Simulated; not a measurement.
# H_i (bond centre, by B) (−1) in a 96-atom cell of B (R-3m)

Wanted: the geometry of H_i (bond centre, by B) at charge −1 in B (R-3m), and the states that it brings. We take a cell of 96 host atoms with 1 H put in.

Main program and level: unnamed code; plane-wave PAW DFT, PBEsol, HSE06 and PBE0; relaxation and single points of a defect supercell at fixed charge in a uniform background.

## Step 1: Set-up

The cell holds 97 atoms: 96 B and 1 H. Cell: a = 10.057 Å, b = 10.057 Å, c = 10.057 Å, α = 58.0°, β = 58.0°, γ = 58.0°. It derives from B (space group R-3m). Nearest the centre at fractional (0.500, 0.648, 0.352): H97 at 0.01 Å, B80 at 0.89 Å, B35 at 0.89 Å, B29 at 1.55 Å, B74 at 1.55 Å, B79 at 2.18 Å, B36 at 2.18 Å, B52 at 2.22 Å. The cell carries charge −1.

The host's dielectric constants go in as inputs: (10.40, 10.40, 7.74) for the electrons alone, (10.58, 10.58, 7.78) with the ions, from a response run on this crystal (DFPT, PBEsol) at that run's own cell.

The cell's shortest repeat is 9.8 Å.

## Step 2: Relaxing the atoms, PBEsol

Random displacements of about 0.05 Å break the site symmetry at the start, so that the relaxation can reach a distorted minimum if there is one. Forces are taken at one point at (¼, ¼, ¼). The cell holds 1 electron more than the neutral one, with a uniform background that keeps it neutral on the whole.

Input file qm1.relax/input.yaml:

```yaml
crystal:
  lattice:
    - [2.43814393, 1.40766305, 4.16643309]
    - [-2.43814393, 1.40766305, 4.16643309]
    - [0.0, -2.8153261, 4.16643309]
  atoms:
    - { symbol: B, position: [0.010617, 0.653823, 0.010617] }
    - { symbol: B, position: [0.010617, 0.010617, 0.653823] }
    - { symbol: B, position: [0.653823, 0.010617, 0.010617] }
    - { symbol: B, position: [0.346177, 0.989383, 0.989383] }
    - { symbol: B, position: [0.989383, 0.346177, 0.989383] }
    - { symbol: B, position: [0.989383, 0.989383, 0.346177] }
    - { symbol: B, position: [0.221588, 0.629808, 0.221588] }
    - { symbol: B, position: [0.221588, 0.221588, 0.629808] }
    - { symbol: B, position: [0.629808, 0.221588, 0.221588] }
    - { symbol: B, position: [0.370192, 0.778412, 0.778412] }
    - { symbol: B, position: [0.778412, 0.370192, 0.778412] }
    - { symbol: B, position: [0.778412, 0.778412, 0.370192] }
  supercell: [2, 2, 2]
  defects:
    - { interstitial: { symbol: H, position: [0.5, 0.647233, 0.352767] } }
total_charge: -1
basis:
  ecutwfc: 420
  xc_grid: 2
hamiltonian:
  xc: pbesol
  pseudopotentials: { kind: paw, paw: { folder: soft_1 }, xc_functional: pbe }
kpoints:
  mp_grid: { grid: [1, 1, 1], shift: [0.25, 0.25, 0.25] }
scf:
  occupations: { method: fixed }
  max_iter: 60
output:
  forces: true
  charged_corrections:
    epsilon: [10.4, 10.4, 7.74]
    static_epsilon: [10.58, 10.58, 7.78]
    defect_position: [0.5, 0.647945, 0.352055]
relax:
  f_tol: 0.02
  max_steps: 60
  random_displacement: { amplitude: 0.05, seed: 4997 }
checkpoint:
  write: "../qm1.relax.run"
  compress: false
  write_wavefunctions: true
  write_every: 100000
```

Run with:

```bash
dft run input.yaml --threads 8 --pin off --max-ram 18841MiB --backend cpu --events-out ev --progress --plain --runs-dir out
```

Numbers of over 12 decimals in the logs are rounded to 6 here.

The program printed:

```text
[... repeated set-up lines and file paths are left out, and long positions are rounded to six places ...]
Engine: dft, aarch64-unknown-linux-gnu
Pseudopotentials: kind: paw
Pseudopotential: B, paw, valence charge 3, recommended cutoff 420 eV (normal), soft_1/B.paw
Pseudopotential: H, paw, valence charge 1, recommended cutoff 420 eV (normal), soft_1/H.paw
Functional definition: PBEsol
  exchange = pbesol_x
  correlation = pbesol_c
Crystal: 97 atoms, lattice volume = 686.379 Å³
Basis set: ecut = 420 eV, 13449 PW (Γ), exchange–correlation on 144×144×144 points (8 copies of the dense FFT grid, shifted against one another)
Bands: 242, of which v1, the nominal top of the filled ones, is band 145 counted from 1 (144 counted from 0)
Symmetry: 1 space group operations
k-points: 1
Non-local potential: B, projectors of the file, l = 0: 2, l = 1: 2, l = 2: 1
Non-local potential: H, projectors of the file, l = 0: 2, l = 1: 1
PAW form: soft (Blöchl's): semilocal exchange-correlation on the pseudo side does not see the compensation charge
PAW frozen core: B, regenerated for the run's functional, and the local potential with it (the file was generated under x = pbe(κ = 0.804, μ = 0.219515), c = pbe(β = 0.066725))
PAW one-centre angular grid: B, 110 points (default); XC on 64 Gauss nodes
PAW one-centre angular grid: H, 110 points (default); XC on 64 Gauss nodes
Initial density: superposition of atomic densities (chi_scale 0.1, normalization cell, long waves kept (reshape's long-wave potential 0.02 eV rms))
Initial wavefunctions: pseudopotential atomic-orbital guess
Functional: x = pbesol(κ = 0.804, μ = 0.123457), c = pbesol(β = 0.046)
SCF iter   1: F=—  HF=-14682.712183 eV  |F-HF|=—  |Δ(HF+E_count)|=         —  Δρ=9.71e-2  dr2=9.45e1  ethr=3.10e-3  ⟨swp⟩=4.0  Hψ=993  notcnv=0  defer=94
preconditioner: auto → Resta (q_TF=auto, 2.363 Å⁻¹)  ε∞=4.4  [insulator: Δε(μ)=0.077 eV  Ē_g=13.044 eV  n_scr=168 (ndim 8)  ℏωp=24.1 eV  f_vac=0.000  ε∞_Penn≈4.4]
SCF iter   2: F=—  HF=-14656.980346 eV  |F-HF|=—  |Δ(HF+E_count)|=    2.57e1  Δρ=4.99e-2  dr2=2.34e1  ethr=3.10e-3  ⟨swp⟩=3.0  Hψ=403  notcnv=0  defer=95
SCF iter   3: F=—  HF=-14648.281414 eV  |F-HF|=—  |Δ(HF+E_count)|=    8.70e0  Δρ=6.29e-3  dr2=3.41e-1  ethr=3.10e-3  ⟨swp⟩=2.0  Hψ=302  notcnv=0  defer=92
SCF iter   4: F=—  HF=-14648.234578 eV  |F-HF|=—  |Δ(HF+E_count)|=   4.68e-2  Δρ=1.64e-3  dr2=3.11e-2  ethr=1.18e-4  ⟨swp⟩=2.0  Hψ=356  notcnv=0  defer=95
SCF iter   5: F=—  HF=-14648.240393 eV  |F-HF|=—  |Δ(HF+E_count)|=   5.82e-3  Δρ=5.87e-4  dr2=7.31e-3  ethr=1.07e-5  ⟨swp⟩=2.0  Hψ=284  notcnv=0  defer=95
SCF iter   6: F=—  HF=-14648.240723 eV  |F-HF|=—  |Δ(HF+E_count)|=   3.30e-4  Δρ=2.03e-4  dr2=5.57e-4  ethr=2.52e-6  ⟨swp⟩=2.0  Hψ=244  notcnv=0  defer=95
SCF iter   7: F=—  HF=-14648.240936 eV  |F-HF|=—  |Δ(HF+E_count)|=   2.13e-4  Δρ=7.17e-5  dr2=1.27e-4  ethr=1.92e-7  ⟨swp⟩=3.0  Hψ=257  notcnv=0  defer=95
SCF iter   8: F=-14648.240935 eV  HF=-14648.240939 eV  |F-HF|=4.45e-6  |Δ(HF+E_count)|=   3.19e-6  Δρ=2.15e-5  dr2=8.73e-6  ethr=3.45e-9  ⟨swp⟩=3.0  Hψ=788  notcnv=0
SCF 1 converged in 8 iterations: F = -14648.240935 eV  dr2 = 8.73e-6
  greatest PAW one-centre occupation: 0.616 electrons in one spin orbital (limit 2), on the H atom at site 96 (counted from 0), in its partial waves of l = 0
relax step   1: F+E_penalty+E_count = -14648.24093498 eV  Δ(F+E_penalty+E_count) = +0.000e0 eV  max|allowed force component| = 1.449e1 eV/Å  Δτ_max = 0.0000 Å  (8 SCF iters, dr2 threshold 1.00e-5 eV, accepted)
[... the SCF cycles and remarks between the steps are left out from here to the last step ...]
relax step   2: F+E_penalty+E_count = -14653.11070790 eV  Δ(F+E_penalty+E_count) = -4.870e0 eV  max|allowed force component| = 8.063e0 eV/Å  Δτ_max = 0.1195 Å  (6 SCF iters, dr2 threshold 1.00e-4 eV, accepted)
relax step   3: F+E_penalty+E_count = -14656.43881140 eV  Δ(F+E_penalty+E_count) = -3.328e0 eV  max|allowed force component| = 3.576e0 eV/Å  Δτ_max = 0.2000 Å  (6 SCF iters, dr2 threshold 1.00e-4 eV, accepted)
relax step   4: F+E_penalty+E_count = -14657.27232909 eV  Δ(F+E_penalty+E_count) = -8.335e-1 eV  max|allowed force component| = 6.838e-1 eV/Å  Δτ_max = 0.1980 Å  (5 SCF iters, dr2 threshold 1.00e-4 eV, accepted)
relax step   5: F+E_penalty+E_count = -14657.11531294 eV  Δ(F+E_penalty+E_count) = +1.570e-1 eV  max|allowed force component| = 2.185e0 eV/Å  Δτ_max = 0.2000 Å  (6 SCF iters, dr2 threshold 2.92e-5 eV, rejected (line search))
relax step   6: F+E_penalty+E_count = -14657.56017306 eV  Δ(F+E_penalty+E_count) = -2.878e-1 eV  max|allowed force component| = 4.947e-1 eV/Å  Δτ_max = 0.0856 Å  (8 SCF iters, accepted)
relax step   7: F+E_penalty+E_count = -14657.60088434 eV  Δ(F+E_penalty+E_count) = -4.071e-2 eV  max|allowed force component| = 5.190e-1 eV/Å  Δτ_max = 0.0438 Å  (4 SCF iters, dr2 threshold 1.53e-5 eV, accepted)
relax step   8: F+E_penalty+E_count = -14657.68763275 eV  Δ(F+E_penalty+E_count) = -8.675e-2 eV  max|allowed force component| = 4.221e-1 eV/Å  Δτ_max = 0.1500 Å  (5 SCF iters, dr2 threshold 1.00e-4 eV, accepted)
relax step   9: F+E_penalty+E_count = -14657.78237404 eV  Δ(F+E_penalty+E_count) = -9.474e-2 eV  max|allowed force component| = 6.107e-1 eV/Å  Δτ_max = 0.1904 Å  (5 SCF iters, dr2 threshold 1.00e-4 eV, accepted)
relax step  10: F+E_penalty+E_count = -14657.88125545 eV  Δ(F+E_penalty+E_count) = -9.888e-2 eV  max|allowed force component| = 7.064e-1 eV/Å  Δτ_max = 0.1948 Å  (5 SCF iters, dr2 threshold 1.00e-4 eV, accepted)
relax step  11: F+E_penalty+E_count = -14658.02851732 eV  Δ(F+E_penalty+E_count) = -1.473e-1 eV  max|allowed force component| = 7.755e-1 eV/Å  Δτ_max = 0.1973 Å  (5 SCF iters, dr2 threshold 1.00e-4 eV, accepted)
relax step  12: F+E_penalty+E_count = -14658.22211331 eV  Δ(F+E_penalty+E_count) = -1.936e-1 eV  max|allowed force component| = 5.118e-1 eV/Å  Δτ_max = 0.2000 Å  (5 SCF iters, dr2 threshold 1.00e-4 eV, accepted)
relax step  13: F+E_penalty+E_count = -14658.39098245 eV  Δ(F+E_penalty+E_count) = -1.689e-1 eV  max|allowed force component| = 4.702e-1 eV/Å  Δτ_max = 0.1977 Å  (5 SCF iters, dr2 threshold 1.00e-4 eV, accepted)
relax step  14: F+E_penalty+E_count = -14658.58219169 eV  Δ(F+E_penalty+E_count) = -1.912e-1 eV  max|allowed force component| = 3.845e-1 eV/Å  Δτ_max = 0.2000 Å  (5 SCF iters, dr2 threshold 9.63e-5 eV, accepted)
relax step  15: F+E_penalty+E_count = -14658.67189856 eV  Δ(F+E_penalty+E_count) = -8.971e-2 eV  max|allowed force component| = 4.896e-1 eV/Å  Δτ_max = 0.1950 Å  (5 SCF iters, dr2 threshold 9.88e-5 eV, accepted)
relax step  16: F+E_penalty+E_count = -14658.63592565 eV  Δ(F+E_penalty+E_count) = +3.597e-2 eV  max|allowed force component| = 4.132e-1 eV/Å  Δτ_max = 0.1422 Å  (5 SCF iters, dr2 threshold 1.00e-4 eV, rejected (line search))
relax step  17: F+E_penalty+E_count = -14658.76354874 eV  Δ(F+E_penalty+E_count) = -9.165e-2 eV  max|allowed force component| = 9.135e-2 eV/Å  Δτ_max = 0.0689 Å  (7 SCF iters, accepted)
relax step  18: F+E_penalty+E_count = -14658.76003815 eV  Δ(F+E_penalty+E_count) = +3.511e-3 eV  max|allowed force component| = 1.632e-1 eV/Å  Δτ_max = 0.1000 Å  (6 SCF iters, dr2 threshold 5.22e-7 eV, rejected (line search))
relax step  19: F+E_penalty+E_count = -14658.76837157 eV  Δ(F+E_penalty+E_count) = -4.823e-3 eV  max|allowed force component| = 1.324e-1 eV/Å  Δτ_max = 0.0397 Å  (6 SCF iters, accepted)
relax step  20: F+E_penalty+E_count = -14658.76753468 eV  Δ(F+E_penalty+E_count) = +8.369e-4 eV  max|allowed force component| = 8.494e-2 eV/Å  Δτ_max = 0.0208 Å  (5 SCF iters, dr2 threshold 1.10e-6 eV, rejected (line search))
SCF iter   1: F=—  HF=-14658.772183 eV  |F-HF|=—  |Δ(HF+E_count)|=         —  Δρ=6.99e-4  dr2=3.68e-3  ethr=1.80e-5  ⟨swp⟩=4.0  Hψ=452  notcnv=0  defer=94
SCF iter   2: F=—  HF=-14658.771287 eV  |F-HF|=—  |Δ(HF+E_count)|=   8.96e-4  Δρ=3.44e-4  dr2=6.49e-4  ethr=1.27e-6  ⟨swp⟩=1.0  Hψ=250  notcnv=0  defer=93
SCF iter   3: F=—  HF=-14658.771045 eV  |F-HF|=—  |Δ(HF+E_count)|=   2.42e-4  Δρ=6.18e-5  dr2=3.74e-5  ethr=2.24e-7  ⟨swp⟩=2.0  Hψ=289  notcnv=0  defer=91
SCF iter   4: F=—  HF=-14658.771263 eV  |F-HF|=—  |Δ(HF+E_count)|=   2.18e-4  Δρ=1.16e-5  dr2=1.22e-6  ethr=1.29e-8  ⟨swp⟩=2.0  Hψ=250  notcnv=0  defer=91
SCF iter   5: F=—  HF=-14658.771263 eV  |F-HF|=—  |Δ(HF+E_count)|=   1.19e-7  Δρ=3.74e-6  dr2=1.02e-7  ethr=3.45e-11  ⟨swp⟩=4.0  Hψ=681  notcnv=0
SCF iter   6: F=-14658.771263 eV  HF=-14658.771263 eV  |F-HF|=5.02e-9  |Δ(HF+E_count)|=   1.49e-8  Δρ=8.43e-7  dr2=1.20e-8  ethr=3.45e-11  ⟨swp⟩=3.0  Hψ=536  notcnv=0
SCF 21 converged in 6 iterations: F = -14658.771263 eV  dr2 = 1.20e-8
relax step  21: F+E_penalty+E_count = -14658.77126256 eV  Δ(F+E_penalty+E_count) = -2.891e-3 eV  max|allowed force component| = 1.329e-2 eV/Å  Δτ_max = 0.0103 Å  (6 SCF iters, accepted)
NSCF: frozen V_eff on 1 k-points
the band table was solved once a step of the walk had ended and its energy, with any forces and stress, was formed, with the checks that follow a solve (1297 applications of the Hamiltonian). They found nothing against the state; [...]
SCF converged after 6 iterations
Free energy (F): -14658.771263 eV
Harris-Foulkes:  -14658.771263 eV  (|F-HF|=5.02e-9)
Internal energy: -14658.771263 eV  (E = F + TS)
E sigma→0 (E₀):  -14658.771263 eV
Fermi energy:    9.897354 eV
--- Per-component energies (eV) ---
  E_band       = 777.760915
  E_kinetic    = 4882.310342
  E_local      = -2609.906699  (includes V_loc(G=0)·N_el)
  E_nonlocal   = 753.521908
  E_hartree    = 883.572189
  E_xc         = -3181.373155
  E_vxc        = -3761.957988  (∫ρ·V_xc dr)
  E_paw        = -7206.288375  (= ΣΔE_a)
  E_vpaw       = -253.351139  (= ΣTr[D̂ρ^β])
  E_aug_tail   = -0.000174  (compensation charges beyond the density's cutoff)
  E_ewald      = -8182.019547
  E_core_change = 1.412247  (= ΣΔE_core)
  E_smearing   = -0.000000  (= −TS)
  E_closure    = 0.000000  (closes the sum)
  E_deformation_potential = -19.047968  (in the stress; not in F)
  Σ components = -14658.771263   (vs F -14658.771263, Δ=0.00e0)
--- Forces (eV/Å), atoms counted from 1 ---
  atom   1  B     -0.00069564    -0.00038973    -0.00089947
  atom   2  B     -0.00071758    -0.00356499    -0.00200404
  [... 26 atoms left out ...]
  atom  29  B      0.00989254    -0.01160039     0.00369762
  [... 5 atoms left out ...]
  atom  35  B      0.01328567     0.00138139    -0.00526529
  atom  36  B     -0.00065723     0.00173384    -0.00257564
  [... 2 atoms left out ...]
  atom  39  B      0.00450477    -0.00580085    -0.00164805
  [... 12 atoms left out ...]
  atom  52  B     -0.00590148    -0.00121362    -0.00302698
  [... 5 atoms left out ...]
  atom  58  B      0.00201273    -0.00099593     0.00405604
  [... 15 atoms left out ...]
  atom  74  B     -0.00618613     0.00910679    -0.00627348
  [... 4 atoms left out ...]
  atom  79  B      0.00383350     0.00145588     0.00233293
  atom  80  B     -0.00489959     0.00481449     0.00739735
  [... 16 atoms left out ...]
  atom  97  H      0.00344081     0.00164667    -0.00505194
  max |Σ_I F_I| component: 1.51e-5 eV/Å
--- Charged-cell corrections in eV (Makov–Payne, q = -1.000 e, ε = [10.580, 10.580, 7.780]) ---
  F (periodic)     = -14658.771263  (uncorrected; the corrections below are reported, never added to it)
  E_corr1          = +0.245165  (monopole, q²α_M/2ε̄L, of the cell on which ε is isotropic)
  F Makov-Payne    = -14658.526098  (F + E_corr1; no measured alignment; for a localised charge, not one spread in a band: unchecked)
  no potential alignment in this run, which stands beside a crystal: run the host's input off dft write-host-input, and read the two finished runs by dft place-levels (neither reads a slab, a wire or a sheet, whose cell leaves a vacuum)
--- Band table (eV) ---
  k-point 0: bands = ["-7.0720", "-6.6551", "-6.2808", "-6.1982", [... 234 left out ...] "18.8894", "18.9150", "18.9339", "18.9371"]
--- Relaxed structure (21 steps of the walk, 17 accepted, 0 SCFs on fresh bases) ---
  F+E_penalty+E_count = -14658.77126256 eV   max|allowed force component| = 1.329e-2 eV/Å
  atoms:
    - { symbol: B, position: [0.002659, 0.327967, 0.008714] }
    - { symbol: B, position: [0.003805, 0.005147, 0.330123] }
    [... 26 atoms left out ...]
    - { symbol: B, position: [0.494459, 0.673021, 0.496042] }
    [... 5 atoms left out ...]
    - { symbol: B, position: [0.382832, 0.692810, 0.390973] }
    - { symbol: B, position: [0.387950, 0.887863, 0.190696] }
    [... 2 atoms left out ...]
    - { symbol: B, position: [0.327401, 0.507107, 0.504095] }
    [... 12 atoms left out ...]
    - { symbol: B, position: [0.671621, 0.495786, 0.496151] }
    [... 5 atoms left out ...]
    - { symbol: B, position: [0.691315, 0.384256, 0.390950] }
    [... 15 atoms left out ...]
    - { symbol: B, position: [0.508830, 0.510047, 0.321343] }
    [... 4 atoms left out ...]
    - { symbol: B, position: [0.611390, 0.816280, 0.111246] }
    - { symbol: B, position: [0.610754, 0.611985, 0.313691] }
    [... 16 atoms left out ...]
    - { symbol: H, position: [0.602639, 0.604466, 0.163290] }
```

It took 63 s on 8 threads of Arm Neoverse V2, shared host; peak memory 1.3 GiB; 7.3 min of CPU time.

Step by step:

```tsv
step	energy less that of the first step (eV)	largest force component (eV/Å)
1	0.0000	14.4885
2	-4.8698	8.0629
3	-8.1979	3.5764
4	-9.0314	0.6838
5	-8.8744	2.1848
6	-9.3192	0.4947
7	-9.3599	0.5190
8	-9.4467	0.4221
9	-9.5414	0.6107
10	-9.6403	0.7064
11	-9.7876	0.7755
12	-9.9812	0.5118
13	-10.1500	0.4702
14	-10.3413	0.3845
15	-10.4310	0.4896
16	-10.3950	0.4132
17	-10.5226	0.0914
18	-10.5191	0.1632
19	-10.5274	0.1324
20	-10.5266	0.0849
21	-10.5303	0.0133
```

Relaxation steps 5, 16, 18, 20 were tried and not accepted.

The atoms that moved most (Å, from the sites as typed, ahead of the random displacement, the mean shift of all atoms taken out):

```tsv
atom	dx	dy	dz	length
H97	0.708	1.233	-1.079	1.785
B35	-0.069	-0.008	0.027	0.075
B34	-0.034	-0.039	0.034	0.062
B75	-0.043	-0.033	0.027	0.060
B58	0.054	-0.009	0.026	0.060
B74	-0.007	0.052	0.023	0.058
B59	0.018	-0.039	0.034	0.055
B73	0.029	-0.033	0.027	0.051
```

The largest force component ends at 0.0133 eV/Å, within the tolerance of 0.02 eV/Å. The energy fell by 10.53 eV, counted from the randomly displaced start.

Neighbours of H97 at the end:

```tsv
atom	distance (Å)
B74	1.442
B80	1.600
B6	1.896
B79	1.946
B81	1.949
B73	1.967
B75	1.971
B41	2.124
B64	2.126
```

(Part 1 of 2 ends here.)

[Logs are printed without paths, hosts, clocks, repeated set-up lines and the standing remarks that a program may print on its own settings, such as how far it seeks lower states.]

[Hosts, paths, dates, database ids (printed as entryN), source tags and the programs' standing remarks are cut or masked in the printed files.]

[A defect's name tells the site on which it was built; relaxed atoms can leave that site.]

[For some hosts the program warned that the k-mesh of the response run may be too coarse for force constants and the static dielectric constant; such warnings are not shown here.]
